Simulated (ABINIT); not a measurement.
## Beyond one shot: BaF2 (Frankdicksonite)

How far does self-consistency move the gap of BaF2 (Frankdicksonite)?

Main program and level: ABINIT 10.8.3; LDA and many-body steps on it, plane waves.

## Step 1: Starting point

Symmetry: Fm-3m, No. 225, cubic system. The conventional cell has a = 6.200 Å, b = 6.200 Å, c = 6.200 Å, α = 90.00°, β = 90.00°, γ = 90.00°. Nearest to Ba lie 8 F at 2.68 Å. Nearest to F lie 4 Ba at 2.68 Å. Farther neighbours and most contacts between anions are not listed.

The cell and positions come from the Crystallography Open Database and are kept as given unless a step says otherwise. Spin-orbit coupling is left out unless a step names it.

## Step 2: Empty states on the mesh, 4×4×4 mesh, 73 bands

This step: ABINIT 10.8.3; DFT, LDA, plane waves, norm-conserving pseudopotentials.

The sums over transitions need many empty states on a uniform mesh; this step solves for them.

run.abi

```
acell 3*1.0 Angstrom
rprim 
  0.000000000000 3.100050000000 3.100050000000
  3.100050000000 0.000000000000 3.100050000000
  3.100050000000 3.100050000000 0.000000000000
ntypat 2
znucl 56 9
natom 3
typat 1 2 2
xred 
  0.000000000000 0.000000000000 0.000000000000
  0.250000000000 0.250000000000 0.250000000000
  0.750000000000 0.750000000000 0.750000000000
pp_dirpath "pseudos"
pseudos "Ba.upf, F.upf"
ecut 36
ngkpt 4 4 4
nshiftk 1
shiftk 0 0 0
kptopt 1
chksymbreak 0
iscf -2
irdden 1
istwfk *1
nband 73
nbdbuf 6
tolwfr 1e-09
nstep 60
prtvol 0
indata_prefix "in"
outdata_prefix "out"
tmpdata_prefix "tmp"
```

Command:

```
$ OMP_NUM_THREADS=1 mpirun -n 4 abinit run.abi > log
```

Numbers of over 12 decimals in the logs are rounded to 6 here.

What it wrote:

```text
.Version 10.8.3 of ABINIT. v10.8.2 released Aug 2026.

 Symmetries : space group Fm -3 m (#225); Bravais cF (face-center cubic)
[... echo of the input left out ...]
== DATASET  1 ==================================================================
-   mpi_nproc: 4, omp_nthreads: 1 (-1 if OMP is not activated)

--- !DatasetInfo
iteration_state: {dtset: 1, }
dimensions: {natom: 3, nkpt: 8, mband: 73, nsppol: 1, nspinor: 1, nspden: 1, mpw: 4184, }
cutoff_energies: {ecut:  36.0, pawecutdg:  -1.0, }
[...]
1.55347    1.55347    1.55347    1.77544    1.77544    1.77544    1.89242    1.89242
   1.89242    2.06329    2.06329    2.06510    2.06510    2.06510    2.07341    2.07341
   2.07341
 prteigrs : prtvol=0 or 1, do not print more k-points.

== END DATASET(S) ==============================================================
================================================================================

 -outvars: echo values of variables after computation  --------
            nband          73
             nkpt           8
          spgroup         225
 [... the other variables as echoed above ...]

 Calculation completed.
```

The job ended after 13 s (4 MPI ranks of Arm Neoverse V2, shared host; peak memory 0.31 GiB).

This step gave:

- gap: 6.433 eV
- k of the valence top: -0.25, 0.25, 0
- k of the conduction bottom: 0, 0, 0
- least direct gap: 6.526 eV
- k points computed: 8
- lowest point of the top converged band, above the valence top: 51.0790 eV

On this mesh the gap is 6.433 eV.

The density comes from a self-consistent run that is not shown.

## Step 3: Screening, 4×4×4 mesh, 67 bands, screening to 106.1 eV

The RPA dielectric matrix is built and inverted for each q.

This step: RPA screening on LDA, plane waves, norm-conserving pseudopotentials.

Changes to run.abi since step 2:

```diff
@@ -21,10 +21,11 @@
 chksymbreak 0
-iscf -2
-irdden 1
 istwfk *1
-nband 73
-nbdbuf 6
-tolwfr 1e-09
-nstep 60
-prtvol 0
+occopt 1
+irdwfk 1
+optdriver 3
+nband 67
+ecuteps 3.9
+inclvkb 2
+awtr 1
+symchi 1
 indata_prefix "in"
```

What it wrote:

```text
.Version 10.8.3 of ABINIT. v10.8.2 released Aug 2026.

 Symmetries : space group Fm -3 m (#225); Bravais cF (face-center cubic)
[... echo of the input left out ...]
== DATASET  1 ==================================================================
-   mpi_nproc: 4, omp_nthreads: 1 (-1 if OMP is not activated)

--- !DatasetInfo
iteration_state: {dtset: 1, }
dimensions: {natom: 3, nkpt: 8, mband: 67, nsppol: 1, nspinor: 1, nspden: 1, mpw: 4184, }
cutoff_energies: {ecut:  36.0, pawecutdg:  -1.0, }
electrons: {nelect:   2.40000000E+01, charge:   0.00000000E+00, occopt:   1.00000000E+00, tsmear:   1.00000000E-02, }

 SCREENING: Calculation of the susceptibility and dielectric matrices

 Based on a program developped by R.W. Godby, V. Olevano, G. Onida, and L. Reining.
 Incorporated in ABINIT by V. Olevano, G.-M. Rignanese, and M. Torrent.
.Using double precision arithmetic ; gwpc =  8

[... cell and pseudopotentials left out ...]
--------------------------------------------------------------------------------

 ==== K-mesh for the wavefunctions ====
 Number of points in the irreducible wedge :     8
[... list of points left out ...]
 Together with 48 symmetry operations and time-reversal symmetry
 yields    64 points in the full Brillouin Zone.

 ==== Q-mesh for the screening function ====
 Number of points in the irreducible wedge :     8
[... list of points left out ...]
 Together with 48 symmetry operations and time-reversal symmetry
 yields    64 points in the full Brillouin Zone.

 setmesh: FFT mesh size selected  =    30x   30x   30
          total number of points  =        27000

 vcoul_init : cutoff-mode = AUXILIARY_FUNCTION
 q-points for optical limit:   1
     1)      0.000010    0.000020    0.000030

- screening: taking advantage of time-reversal symmetry
- Maximum band index for partially occupied states nbvw = 12
- Remaining bands to be divided among processors   nbcw = 55
- Number of bands treated by each node ~13

 Number of electrons calculated from density =   24.0000; Expected =   24.0000
 average of density, n =  0.059687
 r_s =    1.5874
 omega_plasma =   23.5665 [eV]

 calculating chi0 at frequencies [eV] :
  1    0.000000E+00    0.000000E+00
  2    0.000000E+00    2.356649E+01

--------------------------------------------------------------------------------
  q-point number  1        q = ( 0.000000, 0.000000, 0.000000) [r.l.u.]
--------------------------------------------------------------------------------
[... chi0 elements left out ...]
 For q-point:  0.000010 0.000020 0.000030
  dielectric constant =   2.3053
  dielectric constant without local fields =   2.5649

  Average fulfillment of the sum rule on Im[epsilon] for q-point    1 :     52.78  [%]
[... wings left out ...]
  q-point number  2        q = ( 0.250000, 0.000000, 0.000000) [r.l.u.]
--------------------------------------------------------------------------------
[... chi0 elements left out ...]
  Average fulfillment of the sum rule on Im[epsilon] for q-point    2 :     67.39  [%]

 [... 6 further q-points ...]
```

Wall time 14 s (4 MPI ranks); peak memory 0.78 GiB.

This step gave:

* ε∞ with local fields, on this mesh, along the program's q direction: 2.305
* the same without local fields: 2.565
* plasma frequency: 23.57 eV
* plane waves in the screening matrix: 169

Local fields lower ε∞ by 10 %.

## Step 4: G0W0

The self-energy is evaluated for the states that the input lists, and the levels follow from it, in one-shot runs by the linearised quasiparticle equation.

This step: G0W0 on LDA, plane waves, norm-conserving pseudopotentials.

Changes to run.abi since step 3:

```diff
@@ -24,8 +24,17 @@
 irdwfk 1
-optdriver 3
+optdriver 4
 nband 67
+gwcalctyp 0
+ecutsigx 36
+symsigma 1
+nkptgw 2
+kptgw 
+  -0.2500000000 0.2500000000 0.0000000000
+  0.0000000000 0.0000000000 0.0000000000
+bdgw 
+  11 14
+  10 15
 ecuteps 3.9
-inclvkb 2
-awtr 1
-symchi 1
+irdscr 1
+ppmodel 1
 indata_prefix "in"
```

What it wrote:

```text
.Version 10.8.3 of ABINIT. v10.8.2 released Aug 2026.

 Symmetries : space group Fm -3 m (#225); Bravais cF (face-center cubic)
[... echo of the input left out ...]
== DATASET  1 ==================================================================
-   mpi_nproc: 4, omp_nthreads: 1 (-1 if OMP is not activated)

--- !DatasetInfo
iteration_state: {dtset: 1, }
dimensions: {natom: 3, nkpt: 8, mband: 67, nsppol: 1, nspinor: 1, nspden: 1, mpw: 4184, }
cutoff_energies: {ecut:  36.0, pawecutdg:  -1.0, }
electrons: {nelect:   2.40000000E+01, charge:   0.00000000E+00, occopt:   1.00000000E+00, tsmear:   1.00000000E-02, }

 SIGMA: Calculation of the GW corrections

 Based on a program developped by R.W. Godby, V. Olevano, G. Onida, and L. Reining.
 Incorporated in ABINIT by V. Olevano, G.-M. Rignanese, and M. Torrent.
.Using double precision arithmetic ; gwpc =  8

[... cell and pseudopotentials left out ...]
--------------------------------------------------------------------------------

 ==== K-mesh for the wavefunctions ====
 Number of points in the irreducible wedge :     8
[... list of points left out ...]
 Together with 48 symmetry operations and time-reversal symmetry
 yields    64 points in the full Brillouin Zone.

 ==== Q-mesh for screening function ====
 Number of points in the irreducible wedge :     8
[... list of points left out ...]
 Together with 48 symmetry operations and time-reversal symmetry
 yields    64 points in the full Brillouin Zone.

 vcoul_init : cutoff-mode = AUXILIARY_FUNCTION
 q-points for optical limit:   1
     1)      0.000010    0.000020    0.000030
 setmesh: FFT mesh size selected  =    45x   45x   45
          total number of points  =        91125

 Number of electrons calculated from density =   24.0000; Expected =   24.0000
 average of density, n =  0.059687
 r_s =    1.5874
 omega_plasma =   23.5665 [eV]

 === KS Band Gaps ===
  >>>> For spin  1
   Minimum direct gap =   6.5262 [eV], located at k-point      :   0.0000  0.0000  0.0000
   Fundamental gap    =   6.4328 [eV], Top of valence bands at :  -0.2500  0.2500  0.0000
                                       Bottom of conduction at :   0.0000  0.0000  0.0000
 SIGMA fundamental parameters:
 PLASMON POLE MODEL  1
 number of plane-waves for SigmaX                 4111
 number of plane-waves for SigmaC and W            169
 number of plane-waves for wavefunctions          4111
 number of bands                                    67
 number of independent spin polarizations            1
 number of spinorial components                      1
 number of k-points in IBZ                           8
 number of q-points in IBZ                           8
 number of symmetry operations                      48
 number of k-points in BZ                           64
 number of q-points in BZ                           64
 number of frequencies for dSigma/dE                 9
 frequency step for dSigma/dE [eV]                0.25
 number of omega for Sigma on real axis              0
 max omega for Sigma on real axis  [eV]           0.00
 zcut for avoiding poles [eV]                     0.10

 EPSILON^-1 parameters (SCR file):
 dimension of the eps^-1 matrix on file            169
 dimension of the eps^-1 matrix used               169
 number of plane-waves for wavefunctions          4111
 number of bands                                    67
 number of q-points in IBZ                           8
 number of frequencies                               2
 number of real frequencies                          1
 number of imag frequencies                          1

 matrix elements of self-energy operator (all in [eV])

 Perturbative Calculation

--- !SelfEnergy_ee
iteration_state: {dtset: 1, }
kpoint     : [  -0.250,    0.250,    0.000, ]
spin       : 1
KS_gap     :    7.952
QP_gap     :   11.347
Delta_QP_KS:    3.394
data: !SigmaeeData |
     Band     E0 <VxcDFT>   SigX SigC(E0)      Z dSigC/dE  Sig(E)    E-E0       E
       11   0.027 -20.900 -28.314   5.099   0.796  -0.257 -22.742  -1.842  -1.816
       12   0.362 -21.879 -29.440   5.295   0.793  -0.262 -23.675  -1.796  -1.434
       13   8.314  -9.179  -4.586  -2.777   0.880  -0.136  -7.580   1.598   9.913
       14   9.478 -10.695  -5.439  -2.981   0.872  -0.147  -8.711   1.984  11.462

--- !SelfEnergy_ee
iteration_state: {dtset: 1, }
kpoint     : [   0.000,    0.000,    0.000, ]
spin       : 1
KS_gap     :    6.526
QP_gap     :    9.751
Delta_QP_KS:    3.225
data: !SigmaeeData |
     Band     E0 <VxcDFT>   SigX SigC(E0)      Z dSigC/dE  Sig(E)    E-E0       E
       10   0.269 -21.697 -29.313   5.323   0.792  -0.263 -23.513  -1.816  -1.548
       11   0.269 -21.697 -29.313   5.323   0.792  -0.263 -23.513  -1.816  -1.548
       12   0.269 -21.697 -29.313   5.323   0.792  -0.263 -23.513  -1.816  -1.548
       13   6.795  -8.260  -3.797  -2.878   0.889  -0.125  -6.851   1.409   8.203
       14   9.513 -10.139  -4.705  -3.137   0.877  -0.140  -8.124   2.015  11.528
       15   9.513 -10.139  -4.705  -3.137   0.877  -0.140  -8.124   2.015  11.528

== END DATASET(S) ==============================================================
================================================================================

 -outvars: echo values of variables after computation  --------
           etotal      0.0000000000E+00
            nband          67
             nkpt           8
          spgroup         225
 [... the other variables as echoed above ...]

 Calculation completed.
```

It took 6.1 s on 4 MPI ranks; peak memory 0.7 GiB; 24 s of CPU time.

This step gave:

```yaml
g0w0_gap_on_the_points_computed: 9.637 eV
starting_gap_on_the_mesh: 6.433 eV
k_of_the_valence_top: -0.25, 0.25, 0
k_of_the_conduction_bottom: 0, 0, 0
z_at_the_valence_top: 0.793
z_at_the_conduction_bottom: 0.889
least_direct_g0w0_gap_on_the_computed_points: 9.751 eV
```

The gap on the mesh goes from 6.43 eV to 9.64 eV, a correction of +3.20 eV.

## Step 5: evGW0, cycle 1

This step: evGW0 on LDA, plane waves, norm-conserving pseudopotentials.

Changes to run.abi since step 4:

```diff
@@ -26,12 +26,24 @@
 nband 67
-gwcalctyp 0
+gwcalctyp 10
 ecutsigx 36
 symsigma 1
-nkptgw 2
+nkptgw 8
 kptgw 
+  0.0000000000 0.0000000000 0.0000000000
+  0.2500000000 0.0000000000 0.0000000000
+  0.5000000000 0.0000000000 0.0000000000
+  0.2500000000 0.2500000000 0.0000000000
+  0.5000000000 0.2500000000 0.0000000000
   -0.2500000000 0.2500000000 0.0000000000
-  0.0000000000 0.0000000000 0.0000000000
+  0.5000000000 0.5000000000 0.0000000000
+  -0.2500000000 0.5000000000 0.2500000000
 bdgw 
-  11 14
-  10 15
+  4 18
+  4 18
+  4 18
+  4 18
+  4 18
+  4 18
+  4 18
+  4 18
 ecuteps 3.9
```

What it wrote:

```text
.Version 10.8.3 of ABINIT. v10.8.2 released Aug 2026.

 Symmetries : space group Fm -3 m (#225); Bravais cF (face-center cubic)
[... echo of the input left out ...]
== DATASET  1 ==================================================================
-   mpi_nproc: 4, omp_nthreads: 1 (-1 if OMP is not activated)

--- !DatasetInfo
iteration_state: {dtset: 1, }
dimensions: {natom: 3, nkpt: 8, mband: 67, nsppol: 1, nspinor: 1, nspden: 1, mpw: 4184, }
cutoff_energies: {ecut:  36.0, pawecutdg:  -1.0, }
electrons: {nelect:   2.40000000E+01, charge:   0.00000000E+00, occopt:   1.00000000E+00, tsmear:   1.00000000E-02, }

 SIGMA: Calculation of the GW corrections

 Based on a program developped by R.W. Godby, V. Olevano, G. Onida, and L. Reining.
 Incorporated in ABINIT by V. Olevano, G.-M. Rignanese, and M. Torrent.
.Using double precision arithmetic ; gwpc =  8

[... cell and pseudopotentials left out ...]
--------------------------------------------------------------------------------

 ==== K-mesh for the wavefunctions ====
 Number of points in the irreducible wedge :     8
[... list of points left out ...]
 Together with 48 symmetry operations and time-reversal symmetry
 yields    64 points in the full Brillouin Zone.

 ==== Q-mesh for screening function ====
 Number of points in the irreducible wedge :     8
[... list of points left out ...]
 Together with 48 symmetry operations and time-reversal symmetry
 yields    64 points in the full Brillouin Zone.

 vcoul_init : cutoff-mode = AUXILIARY_FUNCTION
 q-points for optical limit:   1
     1)      0.000010    0.000020    0.000030
 setmesh: FFT mesh size selected  =    45x   45x   45
          total number of points  =        91125

 Number of electrons calculated from density =   24.0000; Expected =   24.0000
[...]
spin       : 1
KS_gap     :    7.204
QP_gap     :   10.659
Delta_QP_KS:    3.455
data: !SigmaeeData |
     Band     E_DFT   <VxcDFT>   E(N-1)  <Hhartree>   SigX  SigC[E(N-1)]    Z     dSigC/dE  Sig[E(N)]  DeltaE  E(N)_pert E(N)_diago
[...]
--- !SelfEnergy_ee
iteration_state: {dtset: 1, }
kpoint     : [  -0.250,    0.500,    0.250, ]
spin       : 1
KS_gap     :    7.551
QP_gap     :   11.013
Delta_QP_KS:    3.462
data: !SigmaeeData |
     Band     E_DFT   <VxcDFT>   E(N-1)  <Hhartree>   SigX  SigC[E(N-1)]    Z     dSigC/dE  Sig[E(N)]  DeltaE  E(N)_pert E(N)_diago
[...]
17    12.398   -12.775    12.398    25.173    -6.803    -3.232     0.869    -0.151   -10.395     2.381    14.779    15.139
       18    14.748   -11.840    14.748    26.587    -5.744    -3.379     0.855    -0.169    -9.516     2.324    17.071    17.465

 New Fermi energy :        1.190025E-01 Ha ,    3.238224E+00 eV

 === QP Band Gaps ===
  >>>> For spin  1
   Minimum direct gap =  10.4049 [eV], located at k-point      :   0.0000  0.0000  0.0000
   Fundamental gap    =  10.2837 [eV], Top of valence bands at :  -0.2500  0.2500  0.0000
                                       Bottom of conduction at :   0.0000  0.0000  0.0000

 writing QP data on file : out_QPS

 Convergence of QP corrections
 >>>>> For spin  1 <<<<<
.  kptgw no:  1; Maximum DeltaE = (   1.409  -0.000) for band index: 13
.  kptgw no:  2; Maximum DeltaE = (   1.996   0.000) for band index: 14
.  kptgw no:  3; Maximum DeltaE = (   1.993   0.000) for band index: 14
[...]
.  kptgw no:  7; Maximum DeltaE = (   1.638  -0.000) for band index: 13
.  kptgw no:  8; Maximum DeltaE = (   2.039   0.000) for band index: 14

== END DATASET(S) ==============================================================
================================================================================

 -outvars: echo values of variables after computation  --------
           etotal      0.0000000000E+00
            nband          67
             nkpt           8
          spgroup         225
 [... the other variables as echoed above ...]

 Calculation completed.
```

Wall time 63 s (4 MPI ranks); peak memory 1.4 GiB.

Numbers from this step:

- quasiparticle gap on the mesh: 10.28 eV
- gap of the density functional on the mesh: 6.433 eV
- k of the valence top: -0.25, 0.25, 0
- k of the conduction bottom: 0, 0, 0
- Z at the valence top: 0.793
- Z at the conduction bottom: 0.889
- least direct quasiparticle gap on the computed points: 10.41 eV

Against G0W0 in ABINIT (4×4×4 mesh, 67 bands, screening to 106.1 eV, Godby-Needs plasmon pole), the gap moves by +0.647 eV. This first cycle still uses the starting levels; it takes the full correction, at all points of the mesh, and its linearised value is 9.637 eV.

## Step 6: evGW0, cycle 2

The corrected levels of the last cycle go back in.

Changes to run.abi since step 5:

```diff
@@ -51,2 +51,3 @@
 ppmodel 1
+irdqps 1
 indata_prefix "in"
```

What it wrote:

```text
.Version 10.8.3 of ABINIT. v10.8.2 released Aug 2026.

 Symmetries : space group Fm -3 m (#225); Bravais cF (face-center cubic)
[... echo of the input left out ...]
== DATASET  1 ==================================================================
-   mpi_nproc: 4, omp_nthreads: 1 (-1 if OMP is not activated)

--- !DatasetInfo
iteration_state: {dtset: 1, }
dimensions: {natom: 3, nkpt: 8, mband: 67, nsppol: 1, nspinor: 1, nspden: 1, mpw: 4184, }
cutoff_energies: {ecut:  36.0, pawecutdg:  -1.0, }
[...]
.  kptgw no:  3; Maximum DeltaE = (  -0.120   0.000) for band index: 14
[...]
.  kptgw no:  7; Maximum DeltaE = (  -0.116   0.000) for band index: 14
.  kptgw no:  8; Maximum DeltaE = (  -0.122   0.000) for band index: 15

== END DATASET(S) ==============================================================
================================================================================

 -outvars: echo values of variables after computation  --------
           etotal      0.0000000000E+00
            nband          67
             nkpt           8
          spgroup         225
 [... the other variables as echoed above ...]

 Calculation completed.
```

It took 63 s on 4 MPI ranks; peak memory 1.4 GiB; 4.2 min of CPU time.

This step gave:

* quasiparticle gap on the mesh: 10.18 eV
* gap of the density functional on the mesh: 6.433 eV
* k of the valence top: -0.25, 0.25, 0
* k of the conduction bottom: 0, 0, 0
* least direct quasiparticle gap on the computed points: 10.30 eV

Against the cycle before, the gap moves by −0.103 eV.

[end of part 1 of 3]

[Paths, hosts, dates, memory and timing lines, banners, echoed tables and standing remarks are left out of the program output.]

[Logs are printed without paths, hosts, clocks, repeated set-up lines and the standing remarks that a program may print on its own settings, such as how far it seeks lower states.]

[Runs of the session that timed out or met a known fault of the program may be left out.]

[Hosts, paths, dates, database ids (printed as entryN), source tags and the programs' standing remarks are cut or masked in the printed files.]

[G0W0 gaps are taken among the corrected bands and points alone; a level outside them can change the order at an edge.]

[Where the unnamed code stands beside ABINIT at settings called matched, ABINIT's density can come from a denser mesh and the files from another edition; pairs whose starting gaps differed by over 0.03 eV were left out, so agreement reads better than it is.]
